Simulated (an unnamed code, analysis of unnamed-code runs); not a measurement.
# Local vibrational mode of the U centre (hydride ion on a halide site) in LiF (PBE), part 2 of 2

Aim: the local vibrational mode of the U centre (hydride ion on a halide site) in LiF, to be set beside the measurement. Set-up: PBE, 32-site cell, PBE lattice, 420 eV, k: the single point 1/4 1/4 1/4, charge +1. The model is a cell of 32 host atoms with 1 F taken out and 1 H put in. The frequencies come from force constants among the defect atom and its neighbours, with the masses of the isotopes named.

unnamed code; PBE, 32-site cell, PBE lattice, 420 eV, k: the single point 1/4 1/4 1/4, charge +1.

So far: The structure; Relaxation, charge +1.

### Step 3. Local vibrational modes

A local mode lives on the defect and the atoms next to it, so only the sites listed in the input are displaced, which costs far fewer SCF runs than the whole cell would.

This step: plane-wave PAW DFT, PBE; finite-displacement force constants among the atoms nearest to a defect, the others at rest.

File modes/input.yaml:

```yaml
crystal:
  lattice:
    - [-4.06712876, 4.06712876, 4.06712876]
    - [4.06712876, -4.06712876, 4.06712876]
    - [4.06712876, 4.06712876, -4.06712876]
  atoms:
    - { symbol: Li, position: [0.0, 0.0, 0.0] }
    - { symbol: Li, position: [0.0, 0.25, 0.75] }
[... 3 atom lines left out ...]
    - { symbol: Li, position: [0.226847871, 0.226847871, 0.5] }
    - { symbol: Li, position: [0.226847871, 0.5, 0.226847871] }
[... 2 atom lines left out ...]
    - { symbol: Li, position: [0.5, 0.226847871, 0.226847871] }
[... 1 atom line left out ...]
    - { symbol: Li, position: [0.5, 0.773152129, 0.773152129] }
[... 2 atom lines left out ...]
    - { symbol: Li, position: [0.773152129, 0.5, 0.773152129] }
    - { symbol: Li, position: [0.773152129, 0.773152129, 0.5] }
[... 6 atom lines left out ...]
    - { symbol: F, position: [0.253790891, 0.5, 0.746209109] }
[... 2 atom lines left out ...]
    - { symbol: F, position: [0.5, 0.253790891, 0.746209109] }
    - { symbol: H, position: [0.5, 0.5, 0.5] }
    - { symbol: F, position: [0.5, 0.746209109, 0.253790891] }
    - { symbol: F, position: [0.746209109, -0.007581783, 0.746209109] }
[... 1 atom line left out ...]
    - { symbol: F, position: [0.746209109, 0.5, 0.253790891] }
    - { symbol: F, position: [0.746209109, 0.746209109, -0.007581783] }
total_charge: 1
basis:
  ecutwfc: 420
  xc_grid: 2
hamiltonian:
  xc: pbe
kpoints:
  mp_grid: { grid: [1, 1, 1], shift: [0.25, 0.25, 0.25] }
magnetization:
  spin_polarized: true
  initial_magnetization: 1
  spin_locking: { lock_magnetization: hard }
scf:
  occupations: { method: fermi_dirac, width: 0.01 }
  max_iter: 100
output: {}
checkpoint:
  read: "../relax.run"
phonons:
  supercell: [1, 1, 1]
  displaced_sites: [5, 6, 9, 11, 14, 15, 26]
```

Started as:

```
$ dft run input.yaml --threads 2 --pin off --max-ram 3768MiB --backend cpu --events-out ev --progress --plain --runs-dir out
```

Numbers of over 12 decimals in the logs are rounded to 6 here.

The program printed:

```text
[...]
Crystal: 32 atoms, lattice volume = 269.106 Å³
Basis set: ecut = 420 eV, 5281 PW (Γ), exchange–correlation on 96×96×96 points (8 copies of the dense FFT grid, shifted against one another)
Bands: 109, of which v1, the nominal top of the filled ones, is band 77 counted from 1 (76 counted from 0)
Symmetry: 48 space group operations
k-points: 1
[...]
Starting moments: Σ|m| = 1 μB on 32 of 32 sites; this step starts from the density that it was given
[...]
SCF iter   4: F=-15466.587887 eV  HF=-15466.587887 eV  |F-HF|=1.64e-11  |Δ(HF+E_count)|=  8.00e-11  Δρ=9.31e-8 (↑9.31e-8 ↓8.24e-8)  dr2=4.25e-11  dr2_m=2.25e-13  M=1.000 μB ∫|m|=1.035 μB  ethr=1.00e-12  ⟨swp⟩=3.0  Hψ=507  notcnv=0
SCF 1 converged in 4 iterations: F = -15466.587887 eV  dr2 = 4.25e-11
[...]
Symmetry: 8 space group operations
[...]
force constants formed among 7 of 32 sites (Li 5, Li 6, Li 9, Li 11, Li 14, Li 15, H 26); the other 25 at rest. The modes move the named sites alone.
  the frequencies, the zero-point energy and the sums are of the block with the acoustic sum rule laid on its rows. Row sums over every site: 9.1e-5 eV/Å² at the most
  transpose residual: 1.7e-5 eV/Å²
  largest component of a force at the reference: 3.5e-4 eV/Å on a named site, 8.2e-4 eV/Å on a site at rest
  frequencies among the named sites at Γ of the cell (cm⁻¹): 299.15 299.15 299.15 348.27 348.27 348.27 351.37 351.37 351.37 367.72 367.72 367.72 399.40 399.40 399.40 486.31 486.31 516.89 516.89 516.89 549.39
  unstable modes among the named sites: 0
  frequencies as built, with no sum rule (cm⁻¹): 299.15 299.15 299.15 348.26 348.26 348.26 351.36 351.36 351.36 367.70 367.70 367.70 399.39 399.39 399.39 486.31 486.31 516.89 516.89 516.89 549.39
  zero-point energy: 0.518897 eV/cell   skipped modes (ω ≤ 0): 0
  not written: the harmonic force-constant file, the file of eigenvectors (these modes' are written with the force constants), the density of states and the dispersion, which are of every site
[key lines of the parts left out:]
SCF converged after 4 iterations
Magnetization: 1.0000 μB (77.0000 up, 76.0000 down)
Free energy (F): -15466.587887 eV
Fermi energy:    2.106595 (↑ 5.424653, ↓ 2.105316) eV
```

Wall time 21 s (2 threads of Arm Neoverse N1, shared host); peak memory 0.61 GiB; 40 s of CPU time.

The run converged, but on settings that a careful run would not use, so its numbers are not the defect's.

### Step 4. Outcome

This set-up is not sound: charge +1 in place of +0. For the record: Threefold local mode of H-: computed 368 cm⁻¹, measured 1024 cm⁻¹; 656 cm⁻¹ (64 %) below the measurement. Threefold local mode of D-: computed 277 cm⁻¹, measured 746 cm⁻¹; 469 cm⁻¹ (63 %) below the measurement.

[Logs are printed without paths, hosts, clocks, repeated set-up lines and the standing remarks that a program may print on its own settings, such as how far it seeks lower states.]

[Hosts, paths, dates, database ids (printed as entryN), source tags and the programs' standing remarks are cut or masked in the printed files.]

[For some hosts the program warned that the k-mesh of the response run may be too coarse for force constants and the static dielectric constant; such warnings are not shown here.]
